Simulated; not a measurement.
## Structural relaxation of R-3 (COD entry) BaTiB2O6, displaced supercell (120 atoms)

How does R-3 (COD entry) BaTiB2O6, displaced supercell (120 atoms) relax, and what do bonds, charges and levels look like afterwards?

Method: Kohn-Sham DFT, PBE, PAW (set soft_2), plane waves.

**1. Set-up**

The cell holds 120 atoms: 12 Ba, 12 Ti, 24 B and 72 O. Cell: a = 10.041 Å, b = 10.085 Å, c = 16.384 Å, α = 90.0°, β = 90.0°, γ = 120.4°. It derives from BaTiB2O6 (R-3, COD entry), repeated 2×2×1. R-3 (COD entry) BaTiB2O6 (cell 5.021, 5.021, 16.38, 90, 90, 120), 2 x 2 x 1 conventional cells, xy shear strain -1 %; every coordinate displaced by a Gaussian of 0.03 Å.

Before any run, some limits are plain. Sampling is at Γ alone, for a cell whose shortest periodic width is 9 Å. The levels lack spin–orbit coupling, which is large for the heavy elements here.

**2. Single point at the start**

The forces at the start show how far the geometry lies from a minimum of this functional.

File input.yaml:

```yaml
crystal:
  lattice:
    - [10.041, -0.0502, 0.0]
    - [-5.06398, 8.72086, 0.0]
    - [0.0, 0.0, 16.3844]
  atoms:
    - { symbol: Ba, position: [0.00411, 0.00367, 0.00144] }
    - { symbol: Ba, position: [0.33419, 0.16491, 0.33238] }
    - { symbol: Ba, position: [0.16901, 0.33208, 0.66661] }
    - { symbol: Ti, position: [0.16744, 0.33338, 0.16435] }
    - { symbol: Ti, position: [0.49998, 0.99746, 0.50254] }
    - { symbol: Ti, position: [0.34007, 0.17142, 0.83231] }
    - { symbol: B, position: [0.99784, 0.9958, 0.23542] }
    - { symbol: B, position: [0.33734, 0.16679, 0.56855] }
    - { symbol: B, position: [0.16942, 0.33115, 0.89988] }
    - { symbol: B, position: [0.9953, 0.99487, 0.76495] }
    - { symbol: B, position: [0.32696, 0.15978, 0.09854] }
    - { symbol: B, position: [0.16639, 0.33794, 0.43198] }
    - { symbol: O, position: [0.06592, 0.16212, 0.23641] }
    - { symbol: O, position: [0.34026, 0.40786, 0.23685] }
    - { symbol: O, position: [0.09618, 0.43652, 0.23574] }
    - { symbol: O, position: [0.39936, 0.32561, 0.56915] }
    - { symbol: O, position: [0.18216, 0.07385, 0.57012] }
    - { symbol: O, position: [0.42501, 0.0962, 0.57066] }
    - { symbol: O, position: [0.22797, 0.48861, 0.90304] }
    - { symbol: O, position: [0.00901, 0.23723, 0.90424] }
    - { symbol: O, position: [0.26794, 0.27963, 0.89957] }
    - { symbol: O, position: [0.43917, 0.34146, 0.7615] }
    - { symbol: O, position: [0.15963, 0.09876, 0.76108] }
    - { symbol: O, position: [0.41443, 0.06504, 0.76191] }
    - { symbol: O, position: [0.27399, 0.01405, 0.09655] }
    - { symbol: O, position: [0.49025, 0.26051, 0.09501] }
    - { symbol: O, position: [0.23671, 0.23158, 0.09729] }
    - { symbol: O, position: [0.10592, 0.18039, 0.43389] }
    - { symbol: O, position: [0.32302, 0.42322, 0.42816] }
    - { symbol: O, position: [0.06756, 0.39361, 0.43021] }
    - { symbol: Ba, position: [0.99678, 0.49759, 0.99875] }
    - { symbol: Ba, position: [0.33271, 0.66734, 0.33205] }
    - { symbol: Ba, position: [0.16519, 0.82663, 0.66881] }
    - { symbol: Ti, position: [0.17049, 0.83447, 0.1652] }
    - { symbol: Ti, position: [0.50017, 0.49997, 0.49894] }
    - { symbol: Ti, position: [0.33641, 0.66715, 0.83012] }
    - { symbol: B, position: [0.9963, 0.50355, 0.22792] }
    - { symbol: B, position: [0.33287, 0.66555, 0.56909] }
    - { symbol: B, position: [0.16508, 0.83425, 0.90286] }
    - { symbol: B, position: [0.99909, 0.50289, 0.7658] }
    - { symbol: B, position: [0.33921, 0.67092, 0.09976] }
    - { symbol: B, position: [0.16532, 0.83023, 0.43599] }
    - { symbol: O, position: [0.06426, 0.66069, 0.23417] }
    - { symbol: O, position: [0.34156, 0.90653, 0.23843] }
    - { symbol: O, position: [0.09452, 0.93845, 0.23713] }
    - { symbol: O, position: [0.39959, 0.81862, 0.56865] }
    - { symbol: O, position: [0.17328, 0.56856, 0.56821] }
    - { symbol: O, position: [0.42901, 0.59792, 0.56819] }
    - { symbol: O, position: [0.22179, 0.9848, 0.90279] }
    - { symbol: O, position: [0.0057, 0.74296, 0.90543] }
    - { symbol: O, position: [0.26096, 0.76773, 0.90299] }
    - { symbol: O, position: [0.43512, 0.84283, 0.76009] }
    - { symbol: O, position: [0.15793, 0.59555, 0.76249] }
    - { symbol: O, position: [0.40837, 0.56035, 0.76403] }
    - { symbol: O, position: [0.2728, 0.51119, 0.09715] }
    - { symbol: O, position: [0.48767, 0.75723, 0.09602] }
    - { symbol: O, position: [0.24234, 0.7321, 0.09544] }
    - { symbol: O, position: [0.10499, 0.67554, 0.43072] }
    - { symbol: O, position: [0.32003, 0.9235, 0.43128] }
    - { symbol: O, position: [0.06893, 0.89271, 0.42547] }
    - { symbol: Ba, position: [0.50199, 0.99898, 0.99863] }
    - { symbol: Ba, position: [0.834, 0.16292, 0.33203] }
    - { symbol: Ba, position: [0.67287, 0.33589, 0.66666] }
    - { symbol: Ti, position: [0.66237, 0.33267, 0.16801] }
    - { symbol: Ti, position: [0.99895, 0.9974, 0.49778] }
    - { symbol: Ti, position: [0.83048, 0.1636, 0.83064] }
    - { symbol: B, position: [0.49497, 0.99932, 0.23654] }
    - { symbol: B, position: [0.83227, 0.16956, 0.56615] }
    - { symbol: B, position: [0.6661, 0.33347, 0.89947] }
    - { symbol: B, position: [0.4999, 0.99751, 0.76685] }
    - { symbol: B, position: [0.8279, 0.16528, 0.10053] }
    - { symbol: B, position: [0.66212, 0.33375, 0.4319] }
    - { symbol: O, position: [0.56204, 0.14923, 0.23522] }
    - { symbol: O, position: [0.84121, 0.40887, 0.23454] }
    - { symbol: O, position: [0.59567, 0.4387, 0.23579] }
    - { symbol: O, position: [0.8918, 0.3227, 0.57109] }
    - { symbol: O, position: [0.67774, 0.07282, 0.5683] }
    - { symbol: O, position: [0.92098, 0.10043, 0.5749] }
    [... 36 atom lines left out ...]
    - { symbol: O, position: [0.77305, 0.50799, 0.09911] }
    - { symbol: O, position: [0.99153, 0.76139, 0.0941] }
    - { symbol: O, position: [0.73441, 0.72891, 0.09596] }
    - { symbol: O, position: [0.59943, 0.67294, 0.4329] }
    - { symbol: O, position: [0.82791, 0.93208, 0.43042] }
    - { symbol: O, position: [0.57205, 0.89533, 0.43159] }
kpoints:
  mp_grid: { grid: [1, 1, 1] }
hamiltonian:
  xc: pbe
scf:
  occupations: { method: fermi_dirac, width: 0.05 }
output:
  forces: true
  stress: true
  populations: true
  dos:
    method: { smearing: { sigma: 0.15 } }
    de: 0.1
    projected: { site_lists: { B: [B], Ba: [Ba], O: [O], Ti: [Ti] } }
  eigenvalues: true
```

Launch:

```sh
dft run input.yaml --threads 4 --pin off --max-ram 8192MiB --backend cpu --events-out ev --progress --plain --runs-dir out
```

Numbers of over 12 decimals in the logs are rounded to 6 here.

The log of the run:

```text
Engine: dft, aarch64-unknown-linux-gnu
Pseudopotentials: kind: paw
Pseudopotential: Ba, paw, valence charge 10, recommended cutoff 420 eV (normal), Ba.paw
Pseudopotential: Ti, paw, valence charge 12, recommended cutoff 420 eV (normal), Ti.paw
Pseudopotential: B, paw, valence charge 3, recommended cutoff 420 eV (normal), B.paw
Pseudopotential: O, paw, valence charge 6, recommended cutoff 420 eV (normal), O.paw
[... 5 lines on functional and potentials left out ...]
Crystal: 120 atoms, lattice volume = 1430.554 Å³
Basis set: ecut = 420 eV, 27917 PW (Γ), exchange–correlation on 144×144×240 points (8 copies of the dense FFT grid, shifted against one another)
Bands: 504, of which v1, the nominal top of the filled ones, is band 384 counted from 1 (383 counted from 0)
Symmetry: 1 space group operations
Space group: P1 (ITA 1), of the structure as read, at distance tolerance 1.1e-4 Å
k-points: 1
[... 9 lines on functional and potentials left out ...]
Initial density: superposition of atomic densities (neutral atoms: chi_scale 0, normalization atom), corrected by the library's trained network
Initial wavefunctions: pseudopotential atomic-orbital guess
Functional: x = pbe(κ = 0.804, μ = 0.219515), c = pbe(β = 0.066725)
SCF iter   1: F=—  HF=-146140.652215 eV  |F-HF|=—  |Δ(HF+E_count)|=         —  Δρ=3.45e-3  dr2=1.73e-1  ethr=1.77e-3  ⟨swp⟩=6.0  Hψ=2215  notcnv=0  defer=71
preconditioner: auto → Resta (q_TF=auto, 2.460 Å⁻¹)  ε∞=4.5  [insulator: Δε(μ)=2.364 eV  Ē_g=13.544 eV  σ=0.050 eV  W_gap=1.00  n_scr=368 (ndim 8)  ℏωp=25.5 eV  f_vac=0.035  D(μ)=0.00/eV (n_scr^D=0)  ε∞_Penn≈4.5]
SCF iter   2: F=—  HF=-146140.643174 eV  |F-HF|=—  |Δ(HF+E_count)|=   9.04e-3  Δρ=1.81e-3  dr2=2.43e-2  ethr=2.26e-5  ⟨swp⟩=2.0  Hψ=809  notcnv=0  defer=104
SCF iter   3: F=—  HF=-146140.646012 eV  |F-HF|=—  |Δ(HF+E_count)|=   2.84e-3  Δρ=8.40e-4  dr2=5.02e-3  ethr=3.16e-6  ⟨swp⟩=2.0  Hψ=794  notcnv=0  defer=104
SCF iter   4: F=—  HF=-146140.650968 eV  |F-HF|=—  |Δ(HF+E_count)|=   4.96e-3  Δρ=2.49e-4  dr2=7.85e-4  ethr=6.54e-7  ⟨swp⟩=2.0  Hψ=608  notcnv=0  defer=104
SCF iter   5: F=—  HF=-146140.651141 eV  |F-HF|=—  |Δ(HF+E_count)|=   1.74e-4  Δρ=7.39e-5  dr2=9.30e-5  ethr=1.02e-7  ⟨swp⟩=2.0  Hψ=781  notcnv=0  defer=104
SCF iter   6: F=—  HF=-146140.650559 eV  |F-HF|=—  |Δ(HF+E_count)|=   5.82e-4  Δρ=4.06e-5  dr2=3.05e-5  ethr=1.21e-8  ⟨swp⟩=2.0  Hψ=781  notcnv=0  defer=104
SCF iter   7: F=—  HF=-146140.650557 eV  |F-HF|=—  |Δ(HF+E_count)|=   2.08e-6  Δρ=1.48e-5  dr2=4.14e-6  ethr=3.98e-9  ⟨swp⟩=2.0  Hψ=878  notcnv=0  defer=107
SCF iter   8: F=—  HF=-146140.650558 eV  |F-HF|=—  |Δ(HF+E_count)|=   5.88e-7  Δρ=7.63e-6  dr2=8.54e-7  ethr=5.39e-10  ⟨swp⟩=2.0  Hψ=781  notcnv=0  defer=107
SCF iter   9: F=—  HF=-146140.650558 eV  |F-HF|=—  |Δ(HF+E_count)|=   1.41e-7  Δρ=2.60e-6  dr2=1.02e-7  ethr=1.11e-10  ⟨swp⟩=2.0  Hψ=781  notcnv=0  defer=107
SCF iter  10: F=-146140.650558 eV  HF=-146140.650558 eV  |F-HF|=2.06e-8  |Δ(HF+E_count)|=   7.09e-8  Δρ=1.67e-6  dr2=4.08e-8  ethr=1.30e-11  ⟨swp⟩=19.0  Hψ=3081  notcnv=0
SCF 1 converged in 10 iterations: F = -146140.650558 eV  dr2 = 4.08e-8
  greatest PAW one-centre occupation: 0.999 electrons in one spin orbital (limit 2), on the Ti atom at site 94 (counted from 0), in its partial waves of l = 0
SCF converged after 10 iterations
Free energy (F): -146140.650558 eV
Harris-Foulkes:  -146140.650558 eV  (|F-HF|=2.06e-8)
Internal energy: -146140.650558 eV  (E = F + TS)
E sigma→0 (E₀):  -146140.650558 eV
Fermi energy:    8.180767 eV
--- Per-component energies (eV) ---
  E_band       = -3839.267116
  E_kinetic    = 19247.856190
  E_local      = -48684.439687  (includes V_loc(G=0)·N_el)
  E_nonlocal   = 4461.213005
  E_hartree    = 18540.208556
  E_xc         = -9310.958019
  E_vxc        = -10836.133759  (∫ρ·V_xc dr)
  E_paw        = -88556.719663  (= ΣΔE_a)
  E_vpaw       = -5108.368047  (= ΣTr[D̂ρ^β])
  E_aug_tail   = 0.183491  (compensation charges beyond the density's cutoff)
  E_ewald      = -41837.994430
  E_smearing   = -0.000000  (= −TS)
  E_closure    = 0.000000  (closes the sum)
  Σ components = -146140.650558   (vs F -146140.650558, Δ=0.00e0)
--- Forces (eV/Å), atoms counted from 1 ---
  atom   1  Ba    -0.48020908    -0.05850862    -0.18856582
  atom   2  Ba    -0.27598211     0.03736285     0.17382332
  atom   3  Ba    -0.09983525    -0.45874091    -0.24997636
  atom   4  Ti    -1.48756100    -0.15426018     0.26430972
  atom   5  Ti    -0.43510715     0.93737179    -0.57142222
  atom   6  Ti    -0.63399045    -0.80243614    -0.59799367
  atom   7  B      0.05444631     2.63493142    -0.34489105
  atom   8  B     -0.33754686     0.24082169    -0.28968831
  atom   9  B     -2.12661426     0.83731957    -0.07565053
  atom  10  B      2.62555968     2.31303545     0.16258582
  atom  11  B      0.04834701     4.71638919     0.08679675
  atom  12  B      0.29749864    -1.11649897     0.34785364
  atom  13  O      0.13473050    -2.58631078     0.66605868
  atom  14  O      0.83031541    -0.04339412     0.73313438
[...]
atom 119  O     -2.44135802    -1.41821452    -1.03157587
  atom 120  O     -0.35968623    -0.09944038    -0.94672109
  max |Σ_I F_I| component: 2.60e-5 eV/Å
--- Stress (GPa, compression-positive) ---
        7.948256       0.969309       0.224426
        0.969274       8.389772      -0.018988
        0.224425      -0.018980       4.762102
  P = ⅓ Tr σ = 7.0334 GPa (70.334 kbar)
--- Band table (eV) ---
  k-point 0: bands = ["-50.2259", "-50.2186", "-50.1762", "-50.0575", [... 488 levels ...], "14.3805", "14.3925", "14.4221", "14.6343", "14.6639", "14.9385", "14.9649", "14.9876", "14.9943", "15.0119", "15.1161", "15.1339"]
--- Löwdin populations: 120 sites ---
  site symbol       q [e]
     0     Ba      8.1486
     1     Ba      8.1481
     2     Ba      8.1482
[...]
119      O      6.5930
  spilling = 0.007705 (of n_electrons = 768.000000)
```

Wall time 34 s (4 threads of Arm Neoverse V2, shared host); peak memory 2.3 GiB.

The column dr2 measures how far the density is from self-consistency, as an energy; F and HF (Harris–Foulkes) agree once it is small.

The run gave:

- free energy: -146140.6506 eV
- free energy per atom: -1217.8388 eV/atom
- SCF cycles: 10
- pressure: 7.033 GPa
- r.m.s. force component: 1.076 eV/Å
- longest force: 6.018 eV/Å
- Fermi energy: 8.181 eV
- gap (highest filled to lowest empty level): 2.208 eV
- spilling of the projection: 0.007705

The r.m.s. force component of 1.1 eV/Å and the pressure of 7.0 GPa set the starting point.

Length of the force by element:

| element | coordination | atoms | mean length of the force (eV/Å) | spread | least | most |
| --- | --- | --- | --- | --- | --- | --- |
| B | all | 24 | 2.48 | 1.24 | 0.506 | 6.02 |
| Ba | all | 12 | 0.345 | 0.156 | 0.102 | 0.578 |
| O | all | 72 | 1.46 | 0.901 | 0.0771 | 3.67 |
| Ti | all | 12 | 1.17 | 0.411 | 0.493 | 1.88 |

**3. Relaxation**

The atoms are relaxed in the fixed cell, aiming at the force tolerance of the input.

input.yaml, the sections that differ from step 2:

```yaml
output:
  forces: true
relax:
  f_tol: 0.05
  max_steps: 200
# crystal, kpoints, hamiltonian, scf: as in step 2
```

The log of the run:

```text
[...]
Crystal: 120 atoms, lattice volume = 1430.554 Å³
Basis set: ecut = 420 eV, 27917 PW (Γ), exchange–correlation on 144×144×240 points (8 copies of the dense FFT grid, shifted against one another)
Bands: 504, of which v1, the nominal top of the filled ones, is band 384 counted from 1 (383 counted from 0)
Symmetry: 1 space group operations
[...]
k-points: 1
[...]
SCF iter   1: F=—  HF=-146140.652216 eV  |F-HF|=—  |Δ(HF+E_count)|=         —  Δρ=3.45e-3  dr2=1.73e-1  ethr=1.77e-3  ⟨swp⟩=6.0  Hψ=2215  notcnv=0  defer=71
[...]
SCF iter   6: F=-146140.650540 eV  HF=-146140.650559 eV  |F-HF|=1.92e-5  |Δ(HF+E_count)|=   3.76e-5  Δρ=4.05e-5  dr2=3.04e-5  ethr=8.14e-9  ⟨swp⟩=5.0  Hψ=1324  notcnv=0
SCF 1 converged in 6 iterations: F = -146140.650540 eV  dr2 = 3.04e-5
[...]
relax step   1: F+E_penalty+E_count = -146140.65053993 eV  Δ(F+E_penalty+E_count) = +0.000e0 eV  max|allowed force component| = 5.962e0 eV/Å  Δτ_max = 0.0000 Å  (6 SCF iters, dr2 threshold 6.25e-5 eV, accepted)
[...]
relax step   2: F+E_penalty+E_count = -146143.59088682 eV  Δ(F+E_penalty+E_count) = -2.940e0 eV  max|allowed force component| = 2.303e0 eV/Å  Δτ_max = 0.1977 Å  (8 SCF iters, dr2 threshold 1.00e-4 eV, accepted)
[...]
relax step   3: F+E_penalty+E_count = -146145.33972640 eV  Δ(F+E_penalty+E_count) = -1.749e0 eV  max|allowed force component| = 5.912e-1 eV/Å  Δτ_max = 0.2000 Å  (8 SCF iters, dr2 threshold 1.00e-4 eV, accepted)
relax step   4: F+E_penalty+E_count = -146145.24343956 eV  Δ(F+E_penalty+E_count) = +9.629e-2 eV  max|allowed force component| = 7.194e-1 eV/Å  Δτ_max = 0.1570 Å  (8 SCF iters, dr2 threshold 2.30e-5 eV, rejected (line search))
relax step   5: F+E_penalty+E_count = -146145.47173472 eV  Δ(F+E_penalty+E_count) = -1.320e-1 eV  max|allowed force component| = 5.854e-1 eV/Å  Δτ_max = 0.0785 Å  (11 SCF iters, accepted)
relax step   6: F+E_penalty+E_count = -146145.56854414 eV  Δ(F+E_penalty+E_count) = -9.681e-2 eV  max|allowed force component| = 3.033e-2 eV/Å  Δτ_max = 0.0390 Å  (6 SCF iters, dr2 threshold 2.26e-5 eV, accepted)
[...]
relax step   7: F+E_penalty+E_count = -146145.56854957 eV  Δ(F+E_penalty+E_count) = -5.425e-6 eV  max|allowed force component| = 3.021e-2 eV/Å  Δτ_max = 0.0000 Å  (5 SCF iters, accepted)
SCF converged after 5 iterations
Free energy (F): -146145.568550 eV
[...]
Internal energy: -146145.568550 eV  (E = F + TS)
E sigma→0 (E₀):  -146145.568550 eV
Fermi energy:    7.940683 eV
[...]
--- Forces (eV/Å), atoms counted from 1 ---
  atom   1  Ba     0.00498527    -0.00092877     0.00311656
  atom   2  Ba    -0.00175031    -0.00140756     0.00310746
  atom   3  Ba     0.00322090     0.00445635     0.00423247
  atom   4  Ti    -0.00872937    -0.01145895     0.01685235
  atom   5  Ti    -0.00078220    -0.00530421    -0.00649145
  atom   6  Ti    -0.00106437    -0.00613646    -0.00891845
  atom   7  B      0.00337359    -0.00576379    -0.01127853
  atom   8  B     -0.00568519    -0.00227747    -0.01500024
  atom   9  B      0.00211751     0.00258727    -0.01707590
  atom  10  B     -0.00718700     0.00223084     0.01282021
  atom  11  B      0.00325729    -0.01005042     0.01735471
  atom  12  B      0.00025235     0.00913059     0.01067581
  atom  13  O      0.00065005    -0.00043161     0.00276104
  atom  14  O      0.02128376     0.00360953     0.00643874
[...]
atom 119  O     -0.00183426    -0.00860770    -0.01276525
  atom 120  O      0.00073523    -0.00504728    -0.00688807
  max |Σ_I F_I| component: 9.86e-6 eV/Å
--- Relaxed structure (7 steps of the walk, 6 accepted, 0 SCFs on fresh bases) ---
  F+E_penalty+E_count = -146145.56854957 eV   max|allowed force component| = 3.021e-2 eV/Å
  atoms:
    - { symbol: Ba, position: [-0.000624526, 0.000483291, -0.000195112] }
    - { symbol: Ba, position: [0.332450, 0.166025, 0.333180] }
    - { symbol: Ba, position: [0.166788, 0.332721, 0.666286] }
    - { symbol: Ti, position: [0.166449, 0.333515, 0.166286] }
[...]
- { symbol: O, position: [0.560136, 0.881596, 0.429294] }
```

Elapsed: 2 min, on 4 threads; peak memory 2.3 GiB.

The steps of the relaxation:

```
step  energy less that of the first step (eV)  largest force component (eV/Å)
   1                                   0.0000                          5.9617
   2                                  -2.9403                          2.3032
   3                                  -4.6892                          0.5912
   4                                  -4.5929                          0.7194
   5                                  -4.8212                          0.5854
   6                                  -4.9180                          0.0303
   7                                  -4.9180                          0.0302
```

Relaxation step 4 was tried and not accepted.

The atoms that moved most (Å):

```csv
atom,dx,dy,dz,length
O104,0.120,-0.171,0.006,0.209
O107,0.140,-0.147,-0.033,0.205
O50,0.144,-0.142,-0.035,0.205
O90,-0.094,-0.167,0.049,0.197
O46,-0.191,0.014,0.016,0.193
O24,-0.120,-0.147,0.023,0.191
O18,0.032,0.185,-0.007,0.188
O29,-0.103,0.150,0.021,0.183
```

The relaxation changed the energy by -41.0 meV/atom, and atoms moved by 0.12 Å r.m.s., 0.21 Å at most.

**4. Structure statistics after relaxation**

Density 4.22 g/cm³, 11.92 Å³ an atom.

g(r), total and by pair (bins of 0.2 Å):

```csv
r (Å),total,O-O,O-B,O-Ba,O-Ti,B-B,B-Ba
1.30,3.01,0.00,12.55,0.00,0.00,0.00,0.00
1.50,0.00,0.00,0.00,0.00,0.00,0.00,0.00
1.70,0.00,0.00,0.00,0.00,0.00,0.00,0.00
1.90,1.47,0.00,0.00,0.00,12.20,0.00,0.00
2.10,0.00,0.00,0.00,0.00,0.00,0.00,0.00
2.30,1.01,2.81,0.00,0.00,0.00,0.00,0.00
2.50,0.00,0.00,0.00,0.00,0.00,0.00,0.00
2.70,2.06,3.59,0.00,6.40,0.00,0.00,0.00
2.90,0.20,0.55,0.00,0.00,0.00,0.00,0.00
3.10,1.20,0.00,2.36,0.33,0.00,0.00,0.00
3.30,1.56,1.51,0.00,4.25,0.00,0.00,12.85
3.50,0.74,0.00,3.10,0.00,0.00,0.00,0.00
3.70,1.17,0.00,2.29,0.00,3.36,5.35,0.00
3.90,1.44,2.64,0.00,0.00,0.00,0.00,3.24
4.10,1.18,0.50,1.41,2.79,2.79,0.00,0.00
4.30,0.88,1.75,0.00,0.00,0.00,3.73,0.00
4.50,0.80,0.68,0.00,2.31,2.31,0.00,0.00
4.70,0.47,0.07,0.78,2.11,0.00,0.00,0.00
4.90,1.17,1.14,2.72,0.00,0.00,1.35,0.00
5.10,1.40,1.42,1.40,0.00,1.82,4.30,0.00
5.30,0.35,0.56,0.00,1.25,0.00,0.00,0.00
5.50,0.99,2.09,0.79,0.38,0.00,0.00,0.00
5.70,0.76,0.16,0.72,1.48,2.95,0.00,0.00
5.90,1.06,1.05,1.37,0.00,1.34,0.00,0.83
6.10,1.49,2.02,1.27,0.00,0.00,4.56,3.10
6.30,1.00,0.56,0.98,1.21,0.39,1.02,7.16
6.50,1.05,1.17,0.74,1.10,1.88,0.00,0.00
6.70,1.10,0.42,1.01,2.11,1.07,1.61,0.00
```

[end of part 1 of 3]

[Logs are printed without paths, hosts, clocks, repeated set-up lines and the standing remarks that a program may print on its own settings, such as how far it seeks lower states.]

[Hosts, paths, dates, database ids (printed as entryN), source tags and the programs' standing remarks are cut or masked in the printed files.]
